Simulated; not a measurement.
# Settings and their price: glassy nearly rigid 77ZrO2-23SiO2 (mol %) at 1800 K (90 atoms)

Density of this cell: 4.39 g/cm³. The cell holds 90 atoms: 23 Zr, 7 Si and 60 O. Cell: a = 10.716 Å, b = 10.716 Å, c = 10.716 Å, α = 90.0°, β = 90.0°, γ = 90.0°. 90 atoms (23 Zr, 7 Si, 60 O) placed at random at 4.39 g/cm³, melted at 4000 K for 10 ps at fixed volume with the Morse and Coulomb pair potential with partial charges (Pedone, Malavasi, Menziani, Cormack and Segre, J. Phys. Chem. B 110, 11780 (2006)). Snapshot at the end of a hold of 10 ps at 1800 K and fixed volume.

Geometry: as in the input.

Reference run: Kohn-Sham DFT, PBE, PAW (set soft_2), plane waves, cutoff 420 eV, Γ point, fermi-dirac smearing of 0.155 eV.

| Item | Value |
| --- | --- |
| r.m.s. force component | 1.891 eV/Å |
| pressure | -1.812 GPa |
| gap (highest filled to lowest empty level) | 2.667 eV |
| SCF cycles | 11 |
| time | 26 s on 4 threads of Arm Neoverse V2, shared host |

**Question.** The same geometry is run again with each of these changes. How far do the results move, and how long does each run take?
- functional HSE06
- functional r2SCAN (500 eV)
- functional LDA
- functional PBE0
- functional PBEsol
- functional B3LYP
- scf.algorithm = "direct_min", scf.occupations.method = "tetrahedron" and scf.occupations.width removed

Differences are against the plane-wave reference (Kohn-Sham DFT, PBE, PAW (set soft_2), plane waves), whose r.m.s. force component is 1.89 eV/Å. Energies are set beside the reference only for runs with its functional, potentials and electron count. Times are for 4 threads of Arm Neoverse V2, shared host. The reference's time includes grids, which some other runs skip.

```
                                                                                                   run  Δ force, r.m.s. (meV/Å)  share of r.m.s. force (%)  Δ energy (meV/atom)  Δ pressure (GPa)  Δ gap (eV)  cycles     time  host memory (GiB)
                                                                                             reference                        -                          -                    -                 -           -      11     26 s                1.7
                                                                                      functional HSE06                      176                       9.30                    -             -5.22        1.47      20    7 min                4.5
                                                                            functional r2SCAN (500 eV)                      126                       6.68                    -             -3.70       0.410      11     56 s                3.5
                                                                                        functional LDA                      134                       7.10                    -             -8.76     -0.0617      12     25 s                1.6
                                                                                       functional PBE0                      177                       9.36                    -             -5.25        2.24      21    8 min                4.6
                                                                                     functional PBEsol                     66.3                       3.51                    -             -4.58     -0.0287      12     27 s                1.7
                                                                                      functional B3LYP                      173                       9.17                    -             -1.25        1.79      21  7.2 min                4.5
scf.algorithm = "direct_min", scf.occupations.method = "tetrahedron" and scf.occupations.width removed                    0.267                     0.0141                0.004           -6.0e-4     -7.0e-4       9  1.9 min                2.0
```

Among the changes of functional, dispersion, potentials or spin set against this reference, functional PBE0 moves the forces most, by 177 meV/Å r.m.s. (9.4 %). The setting scf.algorithm = "direct_min", scf.occupations.method = "tetrahedron" and scf.occupations.width removed changes forces by 0.27 meV/Å r.m.s. The gap changes by +1.47 eV with HSE06. 

[Logs are printed without paths, hosts, clocks, repeated set-up lines and the standing remarks that a program may print on its own settings, such as how far it seeks lower states.]

[Hosts, paths, dates, database ids (printed as entryN), source tags and the programs' standing remarks are cut or masked in the printed files.]
